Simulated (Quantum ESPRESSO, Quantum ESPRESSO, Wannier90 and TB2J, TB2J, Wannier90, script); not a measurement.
## FeCo: do exchange couplings predict the energies of magnetic orders?

Aim: exchange couplings of FeCo from a Wannier model, and a test of them on the energies of other orders.

Calculated with Quantum ESPRESSO, Wannier90 and TB2J; PBE, plane waves, collinear spins.

**1. Set-up**

It takes space group Pm-3m (No. 221, cubic). Conventional cell: a = 2.857 Å, b = 2.857 Å, c = 2.857 Å, α = 90.00°, β = 90.00°, γ = 90.00°. Nearest to Fe lie 8 Co at 2.47 Å. Nearest to Co lie 8 Fe at 2.47 Å. Farther neighbours are not listed.

The cell is taken from the Crystallography Open Database. 

**2. Self-consistent run**

Isotropic couplings come from the two spin channels of a collinear state, so this run has no spin–orbit coupling. It also sets the energy scale for the windows.

Starting order: parallel moments.

Input file scf.in:

```
&control
  calculation = 'scf', prefix = 'w', outdir = './tmp', pseudo_dir = './pseudo'
/
&system
  ibrav = 0, nat = 2, ntyp = 2
  ecutwfc = 82
  occupations = 'smearing', smearing = 'fd', degauss = 0.003675
  nbnd = 29
  nspin = 2
  starting_magnetization(1) = 0.262
  starting_magnetization(2) = 0.176
/
&electrons
  conv_thr = 1e-09, mixing_beta = 0.4, mixing_mode = 'plain', electron_maxstep = 100
/
CELL_PARAMETERS angstrom
 2.85700000 0.00000000 0.00000000
 0.00000000 2.85700000 0.00000000
 0.00000000 0.00000000 2.85700000
ATOMIC_SPECIES
 Fe 1.0 Fe.upf
 Co 1.0 Co.upf
ATOMIC_POSITIONS crystal
 Fe 0.50000000 0.50000000 0.50000000
 Co 0.00000000 0.00000000 0.00000000
K_POINTS automatic
 7 7 7 0 0 0
```

Run with:

```bash
$ OMP_NUM_THREADS=1 mpirun -n 4 pw.x -nk 4 -in scf.in > scf.out
```

Numbers of over 12 decimals in the logs are rounded to 6 here.

What it wrote:

```text
[excerpt: banner, timings and solver notes left out]
Program PWSCF v.7.5 starts
     bravais-lattice index     =            0
     lattice parameter (alat)  =       5.3989  a.u.
     unit-cell volume          =     157.3719 (a.u.)^3
     number of atoms/cell      =            2
     number of atomic types    =            2
     number of electrons       =        33.00
     number of Kohn-Sham states=           29
     kinetic-energy cutoff     =      82.0000  Ry
     charge density cutoff     =     328.0000  Ry
     scf convergence threshold =      1.0E-09
     mixing beta               =       0.4000
     number of iterations used =            8  plain     mixing
     Exchange-correlation= PBE
                           (   1   4   3   4   0   0   0)
     celldm(1)=   5.398948  celldm(2)=   0.000000  celldm(3)=   0.000000
     celldm(4)=   0.000000  celldm(5)=   0.000000  celldm(6)=   0.000000
     crystal axes: (cart. coord. in units of alat)
               a(1) = (   1.000000   0.000000   0.000000 )
               a(2) = (   0.000000   1.000000   0.000000 )
               a(3) = (   0.000000   0.000000   1.000000 )
     reciprocal axes: (cart. coord. in units 2 pi/alat)
               b(1) = (  1.000000  0.000000  0.000000 )
               b(2) = (  0.000000  1.000000  0.000000 )
               b(3) = (  0.000000  0.000000  1.000000 )
     PseudoPot. # 1 for Fe read from file:
     ./pseudo/Fe.upf
     Pseudo is Norm-conserving + core correction, Zval = 16.0
     Generated using ONCVPSP code by D. R. Hamann
     PseudoPot. # 2 for Co read from file:
     ./pseudo/Co.upf
     Pseudo is Norm-conserving + core correction, Zval = 17.0
     Generated using ONCVPSP code by D. R. Hamann
     atomic species   valence    mass     pseudopotential
     Fe               16.00     1.00000     Fe( 1.00)
     Co               17.00     1.00000     Co( 1.00)
     Starting magnetic structure
     atomic species   magnetization
     Fe              0.262
     Co              0.176
     48 Sym. Ops., with inversion, found
   Cartesian axes
     site n.     atom                  positions (alat units)
         1        Fe     tau(   1) = (   0.5000000   0.5000000   0.5000000  )
         2        Co     tau(   2) = (   0.0000000   0.0000000   0.0000000  )
     number of k points=    20  Fermi-Dirac smearing, width (Ry)=  0.0037
[... cut ...]
          k = 0.2857 0.2857 0.2857 (  1968 PWs)   bands (ev):
   -76.0558 -67.4863 -39.2762 -39.2750 -39.2750 -33.4877 -33.4869 -33.4869
    13.5441  15.9506  16.0147  16.0147  16.2946  16.2946  19.1034  19.1034
    19.4153  19.4153  20.2344  25.1943  25.1943  27.3112  32.5203  32.5203
    34.0794  39.6395  42.9776  42.9776  46.4930
          k = 0.2857 0.2857 0.4286 (  1973 PWs)   bands (ev):
   -76.0549 -67.4846 -39.2896 -39.2751 -39.2728 -33.5085 -33.4865 -33.4844
    14.5990  15.3267  15.9309  16.1719  16.1790  16.5190  18.9514  19.0919
    19.3219  19.7697  21.2238  22.8264  27.2944  28.2089  29.7373  30.3392
    34.5192  36.7877  44.3698  46.0809  46.6337
          k = 0.2857 0.4286 0.4286 (  1968 PWs)   bands (ev):
   -76.0539 -67.4828 -39.2880 -39.2877 -39.2721 -33.5068 -33.5066 -33.4846
    15.0848  15.3079  15.9175  15.9263  16.4461  16.5681  19.0016  19.0343
    19.5775  19.8873  22.3086  23.3859  25.9312  27.2856  29.2209  31.1335
    31.8598  33.8933  46.6314  47.6339  50.0084
          k = 0.4286 0.4286 0.4286 (  1944 PWs)   bands (ev):
   -76.0529 -67.4810 -39.2857 -39.2848 -39.2848 -33.5064 -33.5064 -33.5059
    15.5939  15.7793  15.7793  15.9705  16.1903  16.1903  19.0213  19.0213
    19.9000  19.9000  23.9391  25.6693  25.6693  27.3170  28.2915  28.2915
    29.2758  31.0215  51.3737  51.3737  52.0883
     the Fermi energy is    18.4090 ev
!    total energy              =    -556.76404382 Ry
     estimated scf accuracy    <          2.4E-10 Ry
     smearing contrib. (-TS)   =      -0.00072380 Ry
     internal energy E=F+TS    =    -556.76332002 Ry
     The total energy is F=E-TS. E is the sum of the following terms:
     one-electron contribution =    -238.10581921 Ry
     hartree contribution      =     140.22196049 Ry
     xc contribution           =     -91.66339186 Ry
     ewald contribution        =    -367.21606944 Ry
     total magnetization       =     4.56 Bohr mag/cell
     absolute magnetization    =     4.89 Bohr mag/cell
     convergence has been achieved in  12 iterations
     XML data file, charge density, pseudopotentials, collected wavefunctions
     Called by init_run:
     Called by electrons:
     Called by c_bands:
     Called by *egterg:
     Called by h_psi:
                                        0.00s GPU  (     372 calls)
     General routines
     Parallel routines
=------------------------------------------------------------------------------=
   JOB DONE.
=------------------------------------------------------------------------------=
=------------------------------------------------------------------------------=
   JOB DONE.
=------------------------------------------------------------------------------=
```

The job ended after 6.3 s (4 MPI ranks of Arm Neoverse V2, shared host).

Numbers from this step:

```
Fermi energy           : 18.41 eV
magnetization          : 4.56 μB
absolute magnetization : 4.89 μB
```

Spin moment in the sphere by atom:

| atom | spin moment in the sphere (μB) |
| --- | --- |
| Fe1 | 2.87 |
| Co2 | 1.82 |

The run ends ferromagnetic, in the typed pattern.

**3. States on the Wannier mesh**

This interface needs every point of a uniform mesh, without symmetry, and many empty states for the outer window.

Input file nscf.in:

```
&control
  calculation = 'nscf', prefix = 'w', outdir = './tmp', pseudo_dir = './pseudo', verbosity = 'low'
/
&system
  ibrav = 0, nat = 2, ntyp = 2
  ecutwfc = 82
  occupations = 'smearing', smearing = 'fd', degauss = 0.003675
  nbnd = 46
  nspin = 2
  starting_magnetization(1) = 0.262
  starting_magnetization(2) = 0.176
  nosym = .true., noinv = .true.
/
&electrons
  conv_thr = 1e-09, mixing_beta = 0.4, mixing_mode = 'plain', electron_maxstep = 100, diago_full_acc = .true.
/
CELL_PARAMETERS angstrom
 2.85700000 0.00000000 0.00000000
 0.00000000 2.85700000 0.00000000
 0.00000000 0.00000000 2.85700000
ATOMIC_SPECIES
 Fe 1.0 Fe.upf
 Co 1.0 Co.upf
ATOMIC_POSITIONS crystal
 Fe 0.50000000 0.50000000 0.50000000
 Co 0.00000000 0.00000000 0.00000000
K_POINTS crystal
125
 0.0000000000 0.0000000000 0.0000000000 0.00800000
 0.0000000000 0.0000000000 0.2000000000 0.00800000
 0.0000000000 0.0000000000 0.4000000000 0.00800000
 ... (the rest of the uniform mesh)
```

Run with:

```bash
$ OMP_NUM_THREADS=1 mpirun -n 4 pw.x -nk 4 -in nscf.in > nscf.out
```

What it wrote:

```text
[excerpt: banner, timings and solver notes left out]
[banner, memory and clock lines left out]
     bravais-lattice index     =            0
     lattice parameter (alat)  =       5.3989  a.u.
     unit-cell volume          =     157.3719 (a.u.)^3
     number of atoms/cell      =            2
     number of atomic types    =            2
     number of electrons       =        33.00
     number of Kohn-Sham states=           46
     kinetic-energy cutoff     =      82.0000  Ry
     charge density cutoff     =     328.0000  Ry
[...]
new r_m :   0.3572 (alat units)  1.9287 (a.u.) for type    2
     The potential is recalculated from file :
     ./tmp/w.save/charge-density
     Starting wfcs are   20 randomized atomic wfcs +   26 random wfcs
     Band Structure Calculation
     End of band structure calculation
     Number of k-points >= 100: set verbosity='high' to print the bands.
     the Fermi energy is    18.3988 ev
     (compare with:    18.4090 eV, computed in scf)
     XML data file, pseudopotentials, collected wavefunctions
                                        0.00s GPU  (    2121 calls)
                                        0.00s GPU  (    2121 calls)
```

Run time: 35 s. Hardware: 4 MPI ranks.

**4. The interface to Wannier90, spin up**

Overlaps and projections are written for Wannier90; the same call with spin_component = 'down' serves the other channel.

Input file pw2wan.in:

```
&inputpp
  outdir = './tmp', prefix = 'w', seedname = 'w_up'
  write_mmn = .true., write_amn = .true., spin_component = 'up'
/
```

Run with:

```bash
$ OMP_NUM_THREADS=1 mpirun -n 4 pw2wannier90.x -in pw2wan.in > pw2wannier90_up.out
```

What it wrote:

```text
[excerpt: banner, timings and solver notes left out]
[banner, memory and clock lines left out]
     Reading nscf_save data
     ./tmp/w.save/
     IMPORTANT: XC functional enforced from input :
     Exchange-correlation= PBE
                           (   1   4   3   4   0   0   0)
     Any further DFT definition will be discarded
     Please, verify this is what you really want
     Reading collected, re-writing distributed wavefunctions
      Spin CASE ( up )
  Wannier mode is: standalone
  -----------------
  *** Reading nnkp
  -----------------
[...]
[... cut ...]
    0.000000    0.000000    0.000000  2  4  1    1.000000
    0.000000    0.000000    0.000000  2  5  1    1.000000
  Reading data about k-point neighbours
  All neighbours are found
  Opening pp-files
  *** Compute  A projections
  Number of local k points =      250
  AMN calculated
  ---------------
  *** Compute  M
  ---------------
  Number of local k points =      250
  MMN calculated
  *** Orbital terms are not computed
  *** SHC terms are not computed
  ----------------
  *** Write bands
  ----------------
  *** Plot info is not printed
  *** Parity info is not printed
  ------------
  *** Stop pp
  ------------
     Internal routines:
     Internal routines:
```

The job ended after 12 s (4 MPI ranks; 49 s of CPU time).

**5. Wannier90, spin up**

The subspace is chosen for smoothness across the zone with the frozen states kept; with no localisation steps the functions are the projections of the trial orbitals on that subspace.

Input file w_up.win:

```
num_wann = 18
num_bands = 38
exclude_bands = 1-8
dis_win_max = 68.07
dis_froz_max = 21.41
dis_num_iter = 200
dis_conv_tol = 1e-7
dis_mix_ratio = 0.8
num_iter = 0
conv_tol = 1e-6
conv_window = 4
num_print_cycles = 50
guiding_centres = true
write_hr = true
write_xyz = true
begin projections
f=0.500000,0.500000,0.500000:s;p;d
f=0.000000,0.000000,0.000000:s;p;d
end projections
begin unit_cell_cart
ang
 2.85700000 0.00000000 0.00000000
 0.00000000 2.85700000 0.00000000
 0.00000000 0.00000000 2.85700000
end unit_cell_cart
begin atoms_frac
Fe 0.50000000 0.50000000 0.50000000
Co 0.00000000 0.00000000 0.00000000
end atoms_frac
mp_grid = 5 5 5
begin kpoints
 0.0000000000 0.0000000000 0.0000000000
 0.0000000000 0.0000000000 0.2000000000
 0.0000000000 0.0000000000 0.4000000000
 ... (the rest of the uniform mesh)
end kpoints
```

Run with:

```bash
$ OMP_NUM_THREADS=1 mpirun -n 4 wannier90.x w_up > wannier90_up.out
```

What it wrote:

```text
[excerpt: banners, tables of k-points and intermediate centres left out]
                                    SYSTEM
                                    ------
                              Lattice Vectors (Ang)
                    a_1     2.857000   0.000000   0.000000
                    a_2     0.000000   2.857000   0.000000
                    a_3     0.000000   0.000000   2.857000
                   Unit Cell Volume:      23.32012  (Ang^3)
                        Reciprocal-Space Vectors (Ang^-1)
                    b_1     2.199225   0.000000   0.000000
[...]
 All done: wannier90 exiting
```

Read from the output:

- gauge-invariant spread: 9.689 Å²
- diagonal spread: 0 Å²
- off-diagonal spread: 8.042 Å²
- total spread: 17.73 Å²

Interpolated by postw90 (geninterp) along a path through the zone, the model misses the run's bands near the Fermi energy by 14 meV r.m.s. (84 meV at most).

**6. Wannier90, spin down**

w_dn.win is the same file as w_up.win; the overlaps are those of the other spin channel.

Run with:

```bash
$ OMP_NUM_THREADS=1 mpirun -n 4 wannier90.x w_dn > wannier90_dn.out
```

What it wrote:

```text
[excerpt: banners, tables of k-points and intermediate centres left out]
                                    SYSTEM
                                    ------
                              Lattice Vectors (Ang)
                    a_1     2.857000   0.000000   0.000000
                    a_2     0.000000   2.857000   0.000000
                    a_3     0.000000   0.000000   2.857000
                   Unit Cell Volume:      23.32012  (Ang^3)
                        Reciprocal-Space Vectors (Ang^-1)
                    b_1     2.199225   0.000000   0.000000
[...]
 All done: wannier90 exiting
```

Hardware: 4 MPI ranks.

Numbers from this step:

| Item | Value |
| --- | --- |
| gauge-invariant spread | 10.03 Å² |
| diagonal spread | 0 Å² |
| off-diagonal spread | 8.353 Å² |
| total spread | 18.38 Å² |

Interpolated by postw90 (geninterp) along a path through the zone, the model misses the run's bands near the Fermi energy by 5.1 meV r.m.s. (26 meV at most).

**7. Couplings by TB2J, mesh 9×9×9**

TB2J builds Green's functions from the two spin models and rotates the on-site exchange splitting of each magnetic atom.

Run with:

```bash
$ OMP_NUM_THREADS=1 wann2J.py --posfile POSCAR --efermi 18.4090 --kmesh 9 9 9 --elements Co Fe --prefix_up w_up --prefix_down w_dn --emin -10.3 --nz 60 --rcut 8 --np 1 --output_path TB2J_results > tb2j.out
```

What it wrote:

```text
TB2J version 0.9.22
Copyright (C) 2018-2026  TB2J group.
This software is distributed with the 2-Clause BSD License, without any warranty. For more details, see the LICENSE file delivered with this software.
Reading atomic structure from file ./POSCAR.
Reading Wannier90 hamiltonian: spin up.
Reading Wannier90 hamiltonian: spin down.
Starting to calculate exchange.
Using CPU for calculation.
starting to prepare eigenvalues and eigenvectors for 729 k-points...
Finished preparing eigenvalues and eigenvectors.
starting to prepare eigenvalues and eigenvectors for 729 k-points...
Finished preparing eigenvalues and eigenvectors.
A gap is found at -9.592142, set emin to it.
Green's function Calculation started.
All calculation finished. The results are in TB2J_results directory.
```

The first shells (meV; mean, least and largest); the sums below use all pairs:

| pair | distance (Å) | pairs | mean | least | largest |
| --- | --- | --- | --- | --- | --- |
| Co-Fe | 2.474 | 16 | 22.0 | 22.0 | 22.1 |
| Fe-Fe | 2.857 | 6 | 1.30 | 1.30 | 1.30 |
| Co-Co | 2.857 | 6 | 1.46 | 1.46 | 1.46 |
| Fe-Fe | 4.040 | 12 | 1.57 | 1.57 | 1.57 |
| Co-Co | 4.040 | 12 | 0.464 | 0.464 | 0.465 |
| Co-Fe | 4.738 | 48 | 0.660 | 0.637 | 0.682 |
| Fe-Fe | 4.948 | 8 | -2.03 | -2.03 | -2.03 |
| Co-Co | 4.948 | 8 | -0.0338 | -0.0339 | -0.0337 |

[end of part 1 of 2]

[Logs and program files are shortened in this print: banners, set-up blocks, solver, clock and traceback lines can be left out without a mark of their own.]

[Logs are printed without paths, hosts, clocks, repeated set-up lines and the standing remarks that a program may print on its own settings, such as how far it seeks lower states.]

[Hosts, paths, dates, database ids (printed as entryN), source tags and the programs' standing remarks are cut or masked in the printed files.]

[Where a cell is said to come from a database of computed structures, the database is the Materials Project.]

[Lattice constants of own cells that a recipe calls measured were typed without a cited source.]
